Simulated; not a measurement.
# Mn_Si in SiC (P6_3mc), charge 0, part 2 of 2

Wanted: the geometry of Mn_Si at charge 0 in SiC (P6_3mc), and the states that it brings. We take a cell of 108 host atoms with 1 Si taken out and 1 Mn put in.

Plane-wave PAW DFT, r2SCAN; relaxation and single points of a defect supercell.

So far: Starting point; Geometry, r2SCAN.

## (3) Single point

Level of this step: plane-wave PAW DFT, r2SCAN; single point of a neutral defect supercell on the structure relaxed with r2SCAN; PAW set soft_1.

Defect states can disperse in a cell of this size, so the energy is taken again at a 2×2×2 shifted mesh, on the relaxed structure. This run also reports how far each state near the gap is spread, and the spin density at the nuclei.

The sampling is now a 2×2×2 shifted mesh.

q0_M1.point/input.yaml

```yaml
crystal:
  checkpoint: "../q0_M1.relax.run"
  host: checkpoint
basis:
  ecutwfc: 500
  xc_grid: 2
hamiltonian:
  xc: r2scan
  pseudopotentials: { kind: paw, paw: { folder: soft_1 } }
kpoints:
  mp_grid: { grid: [2, 2, 2], shift: [0.5, 0.5, 0.5] }
magnetization:
  spin_polarized: true
  initial_magnetization: 1
  spin_locking: { lock_magnetization: hard }
scf:
  occupations: { method: fermi_dirac, width: 0.01 }
  max_iter: 60
output:
  forces: true
  eigenvalues: true
  charged_corrections:
    epsilon: [7.09, 7.09, 7.35]
    static_epsilon: [10.43, 10.43, 10.95]
    defect_position: [0.666667, 0.666667, 0.499722]
  eigenstates: { localisation: true }
  populations: true
  efg: {}
  band_densities: [{ bands: [v1, v1] }, { bands: [c1, c1] }]
  write_density: true
  write_potential: true
  volumetric_format: npy
checkpoint:
  read: "../q0_M1.relax.run"
  write: "../q0_M1.point.run"
  compress: false
  write_wavefunctions: false
  write_every: 100000
```

Launch:

```console
> dft run input.yaml --threads 4 --pin off --max-ram 15073MiB --backend cpu --events-out ev --progress --plain --runs-dir out
```

Numbers of over 12 decimals in the logs are rounded to 6 here.

Log:

```text
[... repeated set-up lines and file paths are left out, and long positions are rounded to six places ...]
Warning: This run holds its total moment fixed (magnetization.spin_locking.lock_magnetization: hard) and mixes its density by anderson or broyden (scf.mixing.algorithm, typed or taken by auto). [...]
crystal.checkpoint: the structure is that of <dir>, a `relax` run, at its step 5: its result, under r2scan at a charge of 0 e; 108 atoms read, 0 with a starting moment; crystal.structure_sha256 for this input is
Engine: dft, x86_64-unknown-linux-gnu
Pseudopotentials: kind: paw
Pseudopotential: Si, paw, valence charge 4, recommended cutoff 500 eV (meta_gga), soft_1/Si.paw
Pseudopotential: C, paw, valence charge 4, recommended cutoff 500 eV (meta_gga), soft_1/C.paw
Pseudopotential: Mn, paw, valence charge 15, recommended cutoff 500 eV (meta_gga), soft_1/Mn.paw
Functional definition: r2SCAN
  parameter k0 = 0.174
  parameter k1 = 0.065
  parameter a1 = 4.9479
  exchange = r2scan_x(k0 = k0, k1 = k1, a1 = a1)
  correlation = r2scan_c
Crystal: 108 atoms, lattice volume = 1116.095 Å³
Basis set: ecut = 500 eV, 28399 PW (Γ), exchange–correlation on 144×144×240 points (8 copies of the dense FFT grid, shifted against one another)
Bands: 330, of which v1, the nominal top of the filled ones, is band 222 counted from 1 (221 counted from 0)
Symmetry: 1 space group operations
Space group: P1 (ITA 1), of the structure as read, at distance tolerance 1.0e-4 Å
Magnetic group: BNS 1.1 (UNI 1), of the structure as read, at distance tolerance 1.0e-4 Å
k-points: 4 of 8 (time reversal used)
Non-local potential: Si, projectors of the file, l = 0: 2, l = 1: 2, l = 2: 1
Non-local potential: C, projectors of the file, l = 0: 2, l = 1: 2, l = 2: 1
Non-local potential: Mn, projectors of the file, l = 0: 3, l = 1: 2, l = 2: 3, l = 3: 1
PAW form: soft (Blöchl's): semilocal exchange-correlation on the pseudo side does not see the compensation charge
PAW frozen core: Si, regenerated for the run's functional (the file was generated under x = pbe(κ = 0.804, μ = 0.219515), c = pbe(β = 0.066725))
PAW frozen core: C, regenerated for the run's functional (the file was generated under x = pbe(κ = 0.804, μ = 0.219515), c = pbe(β = 0.066725))
PAW frozen core: Mn, regenerated for the run's functional (the file was generated under x = pbe(κ = 0.804, μ = 0.219515), c = pbe(β = 0.066725))
PAW one-centre angular grid: Si, 302 points (default); XC on 160 Gauss nodes
PAW one-centre angular grid: C, 302 points (default); XC on 219 of its mesh's 2255 points in the sphere
PAW one-centre angular grid: Mn, 590 points (default); XC on 160 Gauss nodes
Initial density: read from a saved state, or passed on in memory by an earlier SCF of this step, an earlier step, the calling program or the single point that the run made first
[...]
SCF iter   9: F=—  HF=-51393.370513 eV  |F-HF|=—  |Δ(HF+E_count)|=   1.57e-4  Δρ=2.72e-5 (↑1.64e-5 ↓2.72e-5)  dr2=8.31e-6  dr2_τ=8.88e-8  dr2_m=1.27e-6  M=1.000 μB ∫|m|=1.728 μB  β_m=1.20  ethr=6.42e-9  ⟨swp⟩=3.0  Hψ=3917  notcnv=0  defer=4  κ⁻¹=1.6e-5(r=8)
[...]
WARN: iteration 30: there is no memory in which an SCF minimises its free energy, or in which one mixes in the place of another whose close was not accepted (`scf.algorithm`, `scf.convergence.dm_fallback`, `scf.lower_state_search`): it takes a memory limit of [...]
[...]
SCF iter  51: F=—  HF=-51393.370839 eV  |F-HF|=—  |Δ(HF+E_count)|=   4.97e-6  Δρ=9.04e-6 (↑4.85e-6 ↓9.04e-6)  dr2=6.27e-7  dr2_τ=1.06e-8  dr2_m=1.63e-7  M=1.000 μB ∫|m|=1.724 μB  β_m=1.20  ethr=6.63e-11  ⟨swp⟩=3.0  Hψ=5616  notcnv=0  defer=285  κ⁻¹=4.5e-3(r=3)
SCF iter  52: F=—  HF=-51393.370843 eV  |F-HF|=—  |Δ(HF+E_count)|=   4.84e-6  Δρ=8.31e-6 (↑3.57e-6 ↓8.31e-6)  dr2=4.25e-7  dr2_τ=8.20e-9  dr2_m=1.59e-7  M=1.000 μB ∫|m|=1.724 μB  β_m=1.20  ethr=6.63e-11  ⟨swp⟩=3.0  Hψ=5462  notcnv=0  defer=285  κ⁻¹=4.2e-4(r=4)
SCF iter  53: F=—  HF=-51393.370850 eV  |F-HF|=—  |Δ(HF+E_count)|=   6.85e-6  Δρ=7.70e-6 (↑3.15e-6 ↓7.70e-6)  dr2=3.19e-7  dr2_τ=6.85e-9  dr2_m=1.46e-7  M=1.000 μB ∫|m|=1.724 μB  β_m=1.20  ethr=6.63e-11  ⟨swp⟩=4.0  Hψ=5481  notcnv=0  defer=285  κ⁻¹=1.9e-4(r=5)
SCF iter  54: F=—  HF=-51393.370858 eV  |F-HF|=—  |Δ(HF+E_count)|=   7.43e-6  Δρ=7.48e-6 (↑3.12e-6 ↓7.48e-6)  dr2=2.81e-7  dr2_τ=6.19e-9  dr2_m=1.38e-7  M=1.000 μB ∫|m|=1.724 μB  β_m=1.20  ethr=6.63e-11  ⟨swp⟩=4.0  Hψ=5482  notcnv=0  defer=285  κ⁻¹=9.4e-5(r=6)
SCF iter  55: F=—  HF=-51393.370864 eV  |F-HF|=—  |Δ(HF+E_count)|=   6.39e-6  Δρ=7.45e-6 (↑3.14e-6 ↓7.45e-6)  dr2=2.78e-7  dr2_τ=6.06e-9  dr2_m=1.32e-7  M=1.000 μB ∫|m|=1.724 μB  β_m=1.20  ethr=6.35e-11  ⟨swp⟩=4.0  Hψ=5481  notcnv=0  defer=285  κ⁻¹=3.3e-5(r=7)
SCF iter  56: F=—  HF=-51393.370871 eV  |F-HF|=—  |Δ(HF+E_count)|=   7.24e-6  Δρ=7.41e-6 (↑3.18e-6 ↓7.41e-6)  dr2=2.79e-7  dr2_τ=5.91e-9  dr2_m=1.25e-7  M=1.000 μB ∫|m|=1.724 μB  β_m=1.20  ethr=6.28e-11  ⟨swp⟩=4.0  Hψ=5482  notcnv=0  defer=285  κ⁻¹=1.3e-5(r=8)
SCF iter  57: F=—  HF=-51393.370886 eV  |F-HF|=—  |Δ(HF+E_count)|=   1.43e-5  Δρ=7.23e-6 (↑3.14e-6 ↓7.23e-6)  dr2=2.71e-7  dr2_τ=5.44e-9  dr2_m=1.10e-7  M=1.000 μB ∫|m|=1.724 μB  β_m=1.20  ethr=6.28e-11  ⟨swp⟩=4.0  Hψ=5482  notcnv=0  defer=285  κ⁻¹=6.4e-5(r=8)
SCF iter  58: F=—  HF=-51393.370900 eV  |F-HF|=—  |Δ(HF+E_count)|=   1.42e-5  Δρ=7.06e-6 (↑3.07e-6 ↓7.06e-6)  dr2=2.69e-7  dr2_τ=5.07e-9  dr2_m=9.73e-8  M=1.000 μB ∫|m|=1.724 μB  β_m=1.20  ethr=6.11e-11  ⟨swp⟩=6.4  Hψ=14425  notcnv=0  κ⁻¹=4.7e-4(r=8)
SCF iter  59: F=—  HF=-51393.370931 eV  |F-HF|=—  |Δ(HF+E_count)|=   3.16e-5  Δρ=6.57e-6 (↑2.88e-6 ↓6.57e-6)  dr2=2.59e-7  dr2_τ=4.30e-9  dr2_m=7.21e-8  M=1.000 μB ∫|m|=1.725 μB  β_m=1.20  ethr=6.07e-11  ⟨swp⟩=3.4  Hψ=12672  notcnv=0  κ⁻¹=1.7e-3(r=8)
SCF iter  60: F=—  HF=-51393.370957 eV  |F-HF|=—  |Δ(HF+E_count)|=   2.57e-5  Δρ=5.87e-6 (↑2.91e-6 ↓5.87e-6)  dr2=2.65e-7  dr2_τ=3.74e-9  dr2_m=4.71e-8  M=1.000 μB ∫|m|=1.727 μB  β_m=1.20  ethr=5.85e-11  ⟨swp⟩=3.4  Hψ=12521  notcnv=0  κ⁻¹=4.5e-3(r=8)
Error: did not converge after 60 iterations: onsite_residual = 1.04e-6 (threshold 1.00e-7), under the density mixer `broyden`, which `scf.mixing.algorithm: auto` chose by the deck's other keys (type `scf.mixing.algorithm: broyden` to keep it); [...]
```

It took 18 min on 4 threads of Intel Xeon Platinum 8223CL at 3.00GHz (Skylake/Cascade Lake), shared host; peak memory 9.1 GiB.

The column dr2 measures how far the density is from self-consistency, as an energy; F and HF (Harris–Foulkes) agree once it is small.

Residual by cycle:

cycle, log10 residual and a bar from the least value:
```
        1       -1.0 ##############################
        6       -3.9 ##############
       12       -6.3 #
       17       -6.4 #
       22       -6.4 #
       28       -6.4 #
       33       -6.4 #
       39       -6.5 
       44       -6.5 #
       49       -5.1 ########
       55       -6.6 
       60       -6.6
```

The run stopped without converging, so none of its numbers is a property of the system.

After 60 cycles the residual stands at 2.6e-7, against 3.5e-7 at cycle 31 and a least value of 2.6e-7. The cap of 60 cycles in the input ended the loop.

The program's message: “Error: did not converge after 60 iterations: onsite_residual = 1.04e-6 (threshold 1.00e-7), under the density mixer `broyden`, which `scf.mixing.algorithm: auto` chose by the deck's other keys (type ` …”

## (4) Summary of results

* charge: 0
* total moment: 1.00 μB, locked in the input
* energy gained in the first finished relaxation of this state as set up: 3.53 eV, from the randomly displaced start
* largest displacement from the ideal sites: 0.04 Å
* neighbours of Mn101: C 1.89, C 1.93, C 1.93, C 1.93, Si 3.05, Si 3.06, Si 3.07, Si 3.08, Si 3.08, Si 3.08, Si 3.08, Si 3.08, Si 3.10, Si 3.10 Å
* move of Mn101 off its site: 0.04 Å

What this shows: At charge 0 the cell relaxes by 3.53 eV from its start (a figure that depends in part on that start) in its first finished relaxation; after the last one (r2SCAN) atoms stand up to 0.04 Å from the ideal sites. The energy fell by 3.530 eV from the randomly displaced start; against the sites as typed, C71 ends farthest off, by 0.04 Å, once the mean shift is taken out. The character of the states at the filling edge was not obtained, because no run with that analysis finished for this charge. Keep in mind: one k-point off the zone centre stands for the whole zone; r2SCAN makes the gap too small and tends to spread out bound carriers.

[Logs are printed without paths, hosts, clocks, repeated set-up lines and the standing remarks that a program may print on its own settings, such as how far it seeks lower states.]

[Hosts, paths, dates, database ids (printed as entryN), source tags and the programs' standing remarks are cut or masked in the printed files.]

[A defect's name tells the site on which it was built; relaxed atoms can leave that site.]

[For some hosts the program warned that the k-mesh of the response run may be too coarse for force constants and the static dielectric constant; such warnings are not shown here.]
